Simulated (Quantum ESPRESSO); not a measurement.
**CdSe (Cadmoselite): band edges against volume**

How do the gap and the masses of CdSe (Cadmoselite) follow its volume? The cell was relaxed beforehand at this level; its volume lies 3.3 % under that of the starting entry.

Main program and level: Quantum ESPRESSO 7.5; DFT LDA, scalar-relativistic, plane waves, GBRV ultrasoft pseudopotentials.

This is a report of a sequence of runs, with most program output left out.

The database entry behind the starting cell differs from later determinations by our own check (inner coordinate of an old entry), so it need not match the best structure at ambient conditions.

### Step 1. Set-up

It takes space group P6_3mc (No. 186, hexagonal). The conventional cell has a = 4.251 Å, b = 4.251 Å, c = 6.948 Å, α = 90.00°, β = 90.00°, γ = 120.00°. Nearest to Cd lie 4 Se at 2.60 to 2.61 Å. Nearest to Se lie 4 Cd at 2.60 to 2.61 Å. Farther neighbours and most contacts between anions are not listed.

### Step 2. Ground state

The ground state of the cell from which the strained cells are made.

scf.in reads:

```
 &control
    calculation='scf',
    prefix='x',
    outdir='./tmp',
    pseudo_dir='./pseudo',
    tprnfor=.true.,
    tstress=.true.,
 /
 &system
    ibrav=0,
    nat=4,
    ntyp=2,
    ecutwfc=40.0,
    ecutrho=240.0,
    occupations='fixed',
    nbnd=20,
 /
 &electrons
    conv_thr=1.0d-12,
    mixing_beta=0.7,
    electron_maxstep=100,
 /
ATOMIC_SPECIES
 Cd    112.4140  Cd.upf
 Se     78.9710  Se.upf
CELL_PARAMETERS angstrom
     4.251244456    0.000000000    0.000000000
    -2.125622228    3.681685697    0.000000000
     0.000000000    0.000000000    6.947707708
ATOMIC_POSITIONS crystal
 Cd     0.333333333   0.666666667   0.004846808
 Cd     0.666666667   0.333333333   0.504846808
 Se     0.333333333   0.666666667   0.380153192
 Se     0.666666667   0.333333333   0.880153192
K_POINTS automatic
 9 9 4 0 0 0
```

Started as:

```console
$ OMP_NUM_THREADS=1 mpirun -n 8 pw.x -nk 8 -in scf.in > scf.out
```

The job ended after 14 s (8 MPI ranks of Arm Neoverse V1, shared host; peak memory 0.09 GiB; 1.9 min of CPU time).

This step gave:

```yaml
free_energy: -4293.5822 eV
energy_per_atom: -1073.3956 eV
volume_per_atom: 27.19 Å³
pressure: -0.08033 GPa
gap_on_the_ground_state_mesh: 0.4235 eV
```

At this level the gap is 0.42 eV on the k-mesh of the self-consistent run, which can miss the band edges.

### Step 3. Cell, V/V0 = 1

The geometry is relaxed under the constraints or the target pressure that the input names.

The unstrained member of the series.

relax.in, as its differences from scf.in of step 2:

```diff
@@ -1,3 +1,3 @@
  &control
-    calculation='scf',
+    calculation='vc-relax',
     prefix='x',
@@ -7,2 +7,5 @@
     tstress=.true.,
+    forc_conv_thr=1.5d-04,
+    etot_conv_thr=1.0d-06,
+    nstep=40,
  /
@@ -14,9 +17,16 @@
     ecutrho=240.0,
-    occupations='fixed',
-    nbnd=20,
+    occupations='smearing',
+    smearing='gaussian',
+    degauss=0.001,
  /
  &electrons
-    conv_thr=1.0d-12,
+    conv_thr=1.0d-10,
     mixing_beta=0.7,
     electron_maxstep=100,
+ /
+ &ions
+ /
+ &cell
+    press_conv_thr=0.1,
+    cell_dofree='shape',
  /
```

Started as:

```console
$ OMP_NUM_THREADS=1 mpirun -n 8 pw.x -nk 8 -in relax.in > relax.out
```

Run time: 25 s. Hardware: 8 MPI ranks; peak memory 0.1 GiB.

Little changed from the start: no atom moved by 0.005 Å and no cell edge by 0.1 %.

The pressure is -0.08 GPa.

### Step 4. Band edges, V/V0 = 1

Central differences along 13 directions give the curvature at each extremum. Two step lengths are used, which the caption names.

bands.in reads:

```
 &control
  verbosity = 'high'
    calculation='bands',
    prefix='x',
    outdir='./tmp',
    pseudo_dir='./pseudo',
 /
 &system
  nbnd = 28
    ibrav=0,
    nat=4,
    ntyp=2,
    ecutwfc=40.0,
    ecutrho=240.0,
    occupations='smearing',
    smearing='gaussian',
    degauss=0.001,
 /
 &electrons
  diago_full_acc = .true.
  diago_thr_init = 1.0d-9
    conv_thr=1.0d-10,
    mixing_beta=0.7,
    electron_maxstep=100,
 /
  ATOMIC_SPECIES
 Cd    112.4140  Cd.upf
 Se     78.9710  Se.upf
CELL_PARAMETERS angstrom
     4.251244456    0.000000000    0.000000000
    -2.125622228    3.681685697    0.000000000
     0.000000000    0.000000000    6.947707708
ATOMIC_POSITIONS crystal
 Cd     0.333333333   0.666666667   0.004846808
 Cd     0.666666667   0.333333333   0.504846808
 Se     0.333333333   0.666666667   0.380153192
 Se     0.666666667   0.333333333   0.880153192
K_POINTS crystal
 106
   0.000000000  0.000000000  0.000000000 1
   0.005412853 -0.002706426  0.000000000 1
   0.000000000  0.004687668  0.000000000 1
   0.000000000  0.000000000  0.008846096 1
   0.003827465  0.001400949  0.000000000 1
   0.003827465 -0.005228414  0.000000000 1
   0.003827465 -0.001913732  0.006255135 1
   0.003827465 -0.001913732 -0.006255135 1
      [... 98 more points cut here ...]
```

Started as:

```console
$ OMP_NUM_THREADS=1 mpirun -n 8 pw.x -nk 8 -in bands.in > bands.out
```

The job ended after 31 s (8 MPI ranks; peak memory 0.09 GiB).

Principal masses from central differences at 0.008 and 0.03 1/Å; none where several bands meet, where no mass tensor could be fitted or where the gap at the point is too small for a parabola; 0.04 and 0.08 1/Å away from Γ, extrapolated to zero step, since the plane-wave count jumps with k. Band extrema:

```csv
band,point,k1,k2,k3,valleys in the zone,degeneracy,E - E_VBM (eV),direct gap there (eV),m1 (m_e),m2 (m_e),m3 (m_e),DOS mass of one valley (m_e),conductivity mass (m_e),non-parabolicity (1/eV)
conduction,Γ,0,0,0,1,1,0.4234,0.4234,0.0433,0.0433,0.0438,0.0435,0.0435,2.1
valence,Γ,0,0,0,1,2,0,0.4234,-,-,-,-,-,-
```

The gap is 0.423 eV.

### Step 5. Cell, V/V0 = 0.98

The volume is imposed; shape and ions relax where symmetry leaves them free.

The cell differs from the one that the last finished run ended in (a 4.251 → 4.223 Å, b 4.251 → 4.223 Å, c 6.948 → 6.901 Å).

relax.in: that of step 3 with these lines changed.

```diff
@@ -36,5 +36,5 @@
 CELL_PARAMETERS angstrom
-     4.251244456    0.000000000    0.000000000
-    -2.125622228    3.681685697    0.000000000
-     0.000000000    0.000000000    6.947707708
+     4.222711754    0.000000000    0.000000000
+    -2.111355877    3.656975652    0.000000000
+     0.000000000    0.000000000    6.901077392
 ATOMIC_POSITIONS crystal
```

Started as:

```console
$ OMP_NUM_THREADS=1 mpirun -n 8 pw.x -nk 8 -in relax.in > relax.out
```

It took 27 s on 8 MPI ranks; peak memory 0.13 GiB; 3.6 min of CPU time.

Little changed from the start: no atom moved by 0.005 Å and no cell edge by 0.1 %.

The pressure is 1.15 GPa.

### Step 6. Band edges, V/V0 = 0.98

bands.in reads:

```
 &control
  verbosity = 'high'
    calculation='bands',
    prefix='x',
    outdir='./tmp',
    pseudo_dir='./pseudo',
 /
 &system
  nbnd = 28
    ibrav=0,
    nat=4,
    ntyp=2,
    ecutwfc=40.0,
    ecutrho=240.0,
    occupations='smearing',
    smearing='gaussian',
    degauss=0.001,
 /
 &electrons
  diago_full_acc = .true.
  diago_thr_init = 1.0d-9
    conv_thr=1.0d-10,
    mixing_beta=0.7,
    electron_maxstep=100,
 /
  ATOMIC_SPECIES
 Cd    112.4140  Cd.upf
 Se     78.9710  Se.upf
CELL_PARAMETERS angstrom
     4.222711754    0.000000000    0.000000000
    -2.111355877    3.656975652    0.000000000
     0.000000000    0.000000000    6.901077392
ATOMIC_POSITIONS crystal
 Cd     0.333333333   0.666666667   0.004846808
 Cd     0.666666667   0.333333333   0.504846808
 Se     0.333333333   0.666666667   0.380153192
 Se     0.666666667   0.333333333   0.880153192
K_POINTS crystal
 106
   0.000000000  0.000000000  0.000000000 1
   0.005376524 -0.002688262  0.000000000 1
   0.000000000  0.004656206  0.000000000 1
   0.000000000  0.000000000  0.008786725 1
   0.003801776  0.001391547  0.000000000 1
   0.003801776 -0.005193323  0.000000000 1
   0.003801776 -0.001900888  0.006213153 1
   0.003801776 -0.001900888 -0.006213153 1
      [... 98 more points cut here ...]
```

Started as:

```console
$ OMP_NUM_THREADS=1 mpirun -n 8 pw.x -nk 8 -in bands.in > bands.out
```

Run time: 29 s. Hardware: 8 MPI ranks; peak memory 0.13 GiB; 3.9 min of CPU time.

Principal masses from central differences at 0.008 and 0.03 1/Å; none where several bands meet, where no mass tensor could be fitted or where the gap at the point is too small for a parabola; 0.04 and 0.08 1/Å away from Γ, extrapolated to zero step, since the plane-wave count jumps with k. Band extrema:

```csv
band,point,k1,k2,k3,valleys in the zone,degeneracy,E - E_VBM (eV),direct gap there (eV),m1 (m_e),m2 (m_e),m3 (m_e),DOS mass of one valley (m_e),conductivity mass (m_e),non-parabolicity (1/eV)
conduction,Γ,0,0,0,1,1,0.4649,0.4649,0.0466,0.0466,0.0468,0.0467,0.0467,1.9
valence,Γ,0,0,0,1,2,0,0.4649,-,-,-,-,-,-
```

The gap is 0.465 eV, +41 meV against the first member of the series.

### Step 7. Cell, V/V0 = 1.02

The cell differs from the one that the last finished run ended in (a 4.223 → 4.279 Å, b 4.223 → 4.279 Å, c 6.901 → 6.994 Å).

relax.in: that of step 5 with these lines changed.

```diff
@@ -36,5 +36,5 @@
 CELL_PARAMETERS angstrom
-     4.222711754    0.000000000    0.000000000
-    -2.111355877    3.656975652    0.000000000
-     0.000000000    0.000000000    6.901077392
+     4.279399213    0.000000000    0.000000000
+    -2.139699607    3.706068432    0.000000000
+     0.000000000    0.000000000    6.993720358
 ATOMIC_POSITIONS crystal
```

Started as:

```console
$ OMP_NUM_THREADS=1 mpirun -n 8 pw.x -nk 8 -in relax.in > relax.out
```

Run time: 26 s. Hardware: 8 MPI ranks; peak memory 0.13 GiB.

Little changed from the start: no atom moved by 0.005 Å and no cell edge by 0.1 %.

The pressure is -1.18 GPa.

### Step 8. Band edges, V/V0 = 1.02

bands.in reads:

```
 &control
  verbosity = 'high'
    calculation='bands',
    prefix='x',
    outdir='./tmp',
    pseudo_dir='./pseudo',
 /
 &system
  nbnd = 28
    ibrav=0,
    nat=4,
    ntyp=2,
    ecutwfc=40.0,
    ecutrho=240.0,
    occupations='smearing',
    smearing='gaussian',
    degauss=0.001,
 /
 &electrons
  diago_full_acc = .true.
  diago_thr_init = 1.0d-9
    conv_thr=1.0d-10,
    mixing_beta=0.7,
    electron_maxstep=100,
 /
  ATOMIC_SPECIES
 Cd    112.4140  Cd.upf
 Se     78.9710  Se.upf
CELL_PARAMETERS angstrom
     4.279399213    0.000000000    0.000000000
    -2.139699607    3.706068432    0.000000000
     0.000000000    0.000000000    6.993720358
ATOMIC_POSITIONS crystal
 Cd     0.333333333   0.666666667   0.004846808
 Cd     0.666666667   0.333333333   0.504846808
 Se     0.333333333   0.666666667   0.380153192
 Se     0.666666667   0.333333333   0.880153192
K_POINTS crystal
 106
   0.000000000  0.000000000  0.000000000 1
   0.005448700 -0.002724350  0.000000000 1
   0.000000000  0.004718713  0.000000000 1
   0.000000000  0.000000000  0.008904681 1
   0.003852813  0.001410227  0.000000000 1
   0.003852813 -0.005263040  0.000000000 1
   0.003852813 -0.001926406  0.006296561 1
   0.003852813 -0.001926406 -0.006296561 1
      [... 98 more points cut here ...]
```

Started as:

```console
$ OMP_NUM_THREADS=1 mpirun -n 8 pw.x -nk 8 -in bands.in > bands.out
```

Run time: 31 s. Hardware: 8 MPI ranks; peak memory 0.13 GiB.

Principal masses from central differences at 0.008 and 0.03 1/Å; none where several bands meet, where no mass tensor could be fitted or where the gap at the point is too small for a parabola; 0.04 and 0.08 1/Å away from Γ, extrapolated to zero step, since the plane-wave count jumps with k. Band extrema:

```csv
band,point,k1,k2,k3,valleys in the zone,degeneracy,E - E_VBM (eV),direct gap there (eV),m1 (m_e),m2 (m_e),m3 (m_e),DOS mass of one valley (m_e),conductivity mass (m_e),non-parabolicity (1/eV)
conduction,Γ,0,0,0,1,1,0.3828,0.3828,0.04,0.04,0.0408,0.0403,0.0403,2.3
valence,Γ,0,0,0,1,2,0,0.3828,-,-,-,-,-,-
```

The gap is 0.383 eV, -41 meV against the first member of the series.

### Step 9. Cell, V/V0 = 0.96

The cell differs from the one that the last finished run ended in (a 4.279 → 4.194 Å, b 4.279 → 4.194 Å, c 6.994 → 6.854 Å).

relax.in: that of step 7 with these lines changed.

```diff
@@ -36,5 +36,5 @@
 CELL_PARAMETERS angstrom
-     4.279399213    0.000000000    0.000000000
-    -2.139699607    3.706068432    0.000000000
-     0.000000000    0.000000000    6.993720358
+     4.193788163    0.000000000    0.000000000
+    -2.096894082    3.631927087    0.000000000
+     0.000000000    0.000000000    6.853808255
 ATOMIC_POSITIONS crystal
```

Started as:

```console
$ OMP_NUM_THREADS=1 mpirun -n 8 pw.x -nk 8 -in relax.in > relax.out
```

Run time: 75 s. Hardware: 8 MPI ranks; peak memory 0.13 GiB.

Little changed from the start: no atom moved by 0.005 Å and no cell edge by 0.1 %.

The pressure is 2.53 GPa.

### Step 10. Band edges, V/V0 = 0.96

bands.in reads:

```
 &control
  verbosity = 'high'
    calculation='bands',
    prefix='x',
    outdir='./tmp',
    pseudo_dir='./pseudo',
 /
 &system
  nbnd = 28
    ibrav=0,
    nat=4,
    ntyp=2,
    ecutwfc=40.0,
    ecutrho=240.0,
    occupations='smearing',
    smearing='gaussian',
    degauss=0.001,
 /
 &electrons
  diago_full_acc = .true.
  diago_thr_init = 1.0d-9
    conv_thr=1.0d-10,
    mixing_beta=0.7,
    electron_maxstep=100,
 /
  ATOMIC_SPECIES
 Cd    112.4140  Cd.upf
 Se     78.9710  Se.upf
CELL_PARAMETERS angstrom
     4.192607688    0.000000000    0.000000000
    -2.096303844    3.630904766    0.000000000
     0.000000000    0.000000000    6.857668329
ATOMIC_POSITIONS crystal
 Cd     0.333333333   0.666666667   0.004996154
 Cd     0.666666667   0.333333333   0.504996154
 Se     0.333333333   0.666666667   0.380003846
 Se     0.666666667   0.333333333   0.880003846
K_POINTS crystal
 106
   0.000000000  0.000000000  0.000000000 1
   0.005338194 -0.002669097  0.000000000 1
   0.000000000  0.004623012  0.000000000 1
   0.000000000  0.000000000  0.008731455 1
   0.003774673  0.001381626  0.000000000 1
   0.003774673 -0.005156299  0.000000000 1
   0.003774673 -0.001887337  0.006174071 1
   0.003774673 -0.001887337 -0.006174071 1
      [... 98 more points cut here ...]
```

Started as:

```console
$ OMP_NUM_THREADS=1 mpirun -n 8 pw.x -nk 8 -in bands.in > bands.out
```

Wall time 23 s (8 MPI ranks); peak memory 0.13 GiB.

Principal masses from central differences at 0.008 and 0.03 1/Å; none where several bands meet, where no mass tensor could be fitted or where the gap at the point is too small for a parabola; 0.04 and 0.08 1/Å away from Γ, extrapolated to zero step, since the plane-wave count jumps with k. Band extrema:

```csv
band,point,k1,k2,k3,valleys in the zone,degeneracy,E - E_VBM (eV),direct gap there (eV),m1 (m_e),m2 (m_e),m3 (m_e),DOS mass of one valley (m_e),conductivity mass (m_e),non-parabolicity (1/eV)
conduction,Γ,0,0,0,1,1,0.5051,0.5051,0.0498,0.0498,0.0498,0.0498,0.0498,1.8
valence,Γ,0,0,0,1,2,0,0.5051,-,-,-,-,-,-
```

The gap is 0.505 eV, +82 meV against the first member of the series.

### Step 11. Cell, V/V0 = 1.04

The cell differs from the one that the last finished run ended in (a 4.193 → 4.307 Å, b 4.193 → 4.307 Å, c 6.858 → 7.039 Å).

relax.in: that of step 9 with these lines changed.

```diff
@@ -36,5 +36,5 @@
 CELL_PARAMETERS angstrom
-     4.193788163    0.000000000    0.000000000
-    -2.096894082    3.631927087    0.000000000
-     0.000000000    0.000000000    6.853808255
+     4.307188298    0.000000000    0.000000000
+    -2.153594149    3.730134485    0.000000000
+     0.000000000    0.000000000    7.039135399
 ATOMIC_POSITIONS crystal
```

Started as:

```console
$ OMP_NUM_THREADS=1 mpirun -n 8 pw.x -nk 8 -in relax.in > relax.out
```

Run time: 38 s. Hardware: 8 MPI ranks; peak memory 0.13 GiB.

The pressure is -2.16 GPa.

### Step 12. Band edges, V/V0 = 1.04

bands.in reads:

```
 &control
  verbosity = 'high'
    calculation='bands',
    prefix='x',
    outdir='./tmp',
    pseudo_dir='./pseudo',
 /
 &system
  nbnd = 28
    ibrav=0,
    nat=4,
    ntyp=2,
    ecutwfc=40.0,
    ecutrho=240.0,
    occupations='smearing',
    smearing='gaussian',
    degauss=0.001,
 /
 &electrons
  diago_full_acc = .true.
  diago_thr_init = 1.0d-9
    conv_thr=1.0d-10,
    mixing_beta=0.7,
    electron_maxstep=100,
 /
  ATOMIC_SPECIES
 Cd    112.4140  Cd.upf
 Se     78.9710  Se.upf
CELL_PARAMETERS angstrom
     4.307216017    0.000000000    0.000000000
    -2.153608009    3.730158490    0.000000000
     0.000000000    0.000000000    7.039044799
ATOMIC_POSITIONS crystal
 Cd     0.333333333   0.666666667   0.004814965
 Cd     0.666666667   0.333333333   0.504814965
 Se     0.333333333   0.666666667   0.380185035
 Se     0.666666667   0.333333333   0.880185035
K_POINTS crystal
 106
   0.000000000  0.000000000  0.000000000 1
   0.005484118 -0.002742059  0.000000000 1
   0.000000000  0.004749385  0.000000000 1
   0.000000000  0.000000000  0.008962390 1
   0.003877857  0.001419394  0.000000000 1
   0.003877857 -0.005297251  0.000000000 1
   0.003877857 -0.001938928  0.006337367 1
   0.003877857 -0.001938928 -0.006337367 1
      [... 98 more points cut here ...]
```

Started as:

```console
$ OMP_NUM_THREADS=1 mpirun -n 8 pw.x -nk 8 -in bands.in > bands.out
```

Run time: 32 s. Hardware: 8 MPI ranks; peak memory 0.13 GiB; 4.2 min of CPU time.

Principal masses from central differences at 0.008 and 0.03 1/Å; none where several bands meet, where no mass tensor could be fitted or where the gap at the point is too small for a parabola; 0.04 and 0.08 1/Å away from Γ, extrapolated to zero step, since the plane-wave count jumps with k. Band extrema:

```csv
band,point,k1,k2,k3,valleys in the zone,degeneracy,E - E_VBM (eV),direct gap there (eV),m1 (m_e),m2 (m_e),m3 (m_e),DOS mass of one valley (m_e),conductivity mass (m_e),non-parabolicity (1/eV)
conduction,Γ,0,0,0,1,1,0.3432,0.3432,0.0367,0.0367,0.0377,0.037,0.037,2.5
valence,Γ,0,0,0,1,2,0,0.3432,-,-,-,-,-,-
```

The gap is 0.343 eV, -80 meV against the first member of the series.

### Step 13. Cell, V/V0 = 1.06

The cell differs from the one that the last finished run ended in (a 4.307 → 4.335 Å, b 4.307 → 4.335 Å, c 7.039 → 7.084 Å).

relax.in: that of step 11 with these lines changed.

```diff
@@ -36,5 +36,5 @@
 CELL_PARAMETERS angstrom
-     4.307188298    0.000000000    0.000000000
-    -2.153594149    3.730134485    0.000000000
-     0.000000000    0.000000000    7.039135399
+     4.334623359    0.000000000    0.000000000
+    -2.167311679    3.753893944    0.000000000
+     0.000000000    0.000000000    7.083971866
 ATOMIC_POSITIONS crystal
```

Started as:

```console
$ OMP_NUM_THREADS=1 mpirun -n 8 pw.x -nk 8 -in relax.in > relax.out
```

It took 79 s on 8 MPI ranks; peak memory 0.14 GiB.

The pressure is -3.03 GPa.

### Step 14. Band edges, V/V0 = 1.06

bands.in reads:

```
 &control
  verbosity = 'high'
    calculation='bands',
    prefix='x',
    outdir='./tmp',
    pseudo_dir='./pseudo',
 /
 &system
  nbnd = 28
    ibrav=0,
    nat=4,
    ntyp=2,
    ecutwfc=40.0,
    ecutrho=240.0,
    occupations='smearing',
    smearing='gaussian',
    degauss=0.001,
 /
 &electrons
  diago_full_acc = .true.
  diago_thr_init = 1.0d-9
    conv_thr=1.0d-10,
    mixing_beta=0.7,
    electron_maxstep=100,
 /
  ATOMIC_SPECIES
 Cd    112.4140  Cd.upf
 Se     78.9710  Se.upf
CELL_PARAMETERS angstrom
     4.335938031    0.000000000    0.000000000
    -2.167969015    3.755032483    0.000000000
     0.000000000    0.000000000    7.079676746
ATOMIC_POSITIONS crystal
 Cd     0.333333333   0.666666667   0.004632624
 Cd     0.666666667   0.333333333   0.504632624
 Se     0.333333333   0.666666667   0.380367376
 Se     0.666666667   0.333333333   0.880367376
K_POINTS crystal
 106
   0.000000000  0.000000000  0.000000000 1
   0.005520688 -0.002760344  0.000000000 1
   0.000000000  0.004781056  0.000000000 1
   0.000000000  0.000000000  0.009014124 1
   0.003903716  0.001428859  0.000000000 1
   0.003903716 -0.005332575  0.000000000 1
   0.003903716 -0.001951858  0.006373948 1
   0.003903716 -0.001951858 -0.006373948 1
      [... 98 more points cut here ...]
```

Started as:

```console
$ OMP_NUM_THREADS=1 mpirun -n 8 pw.x -nk 8 -in bands.in > bands.out
```

It took 32 s on 8 MPI ranks; peak memory 0.14 GiB; 4.3 min of CPU time.

Principal masses from central differences at 0.008 and 0.03 1/Å; none where several bands meet, where no mass tensor could be fitted or where the gap at the point is too small for a parabola; 0.04 and 0.08 1/Å away from Γ, extrapolated to zero step, since the plane-wave count jumps with k. Band extrema:

```csv
band,point,k1,k2,k3,valleys in the zone,degeneracy,E - E_VBM (eV),direct gap there (eV),m1 (m_e),m2 (m_e),m3 (m_e),DOS mass of one valley (m_e),conductivity mass (m_e),non-parabolicity (1/eV)
conduction,Γ,0,0,0,1,1,0.3063,0.3063,0.0335,0.0335,0.0345,0.0339,0.0339,2.8
valence,Γ,0,0,0,1,2,0,0.3063,-,-,-,-,-,-
```

The gap is 0.306 eV, -117 meV against the first member of the series.

### Step 15. Cell, V/V0 = 0.91

The cell differs from the one that the last finished run ended in (a 4.336 → 4.120 Å, b 4.336 → 4.120 Å, c 7.080 → 6.733 Å).

relax.in: that of step 13 with these lines changed.

```diff
@@ -36,5 +36,5 @@
 CELL_PARAMETERS angstrom
-     4.334623359    0.000000000    0.000000000
-    -2.167311679    3.753893944    0.000000000
-     0.000000000    0.000000000    7.083971866
+     4.119677403    0.000000000    0.000000000
+    -2.059838702    3.567745287    0.000000000
+     0.000000000    0.000000000    6.732690803
 ATOMIC_POSITIONS crystal
```

Started as:

```console
$ OMP_NUM_THREADS=1 mpirun -n 8 pw.x -nk 8 -in relax.in > relax.out
```

Wall time 68 s (8 MPI ranks); peak memory 0.14 GiB; 9 min of CPU time.

The pressure is 6.75 GPa.

[end of part 1 of 2]

[Launcher and loader lines and one remark on files are left out of these logs.]

[Logs are printed without paths, hosts, clocks, repeated set-up lines and the standing remarks that a program may print on its own settings, such as how far it seeks lower states.]

[Hosts, paths, dates, database ids (printed as entryN), source tags and the programs' standing remarks are cut or masked in the printed files.]
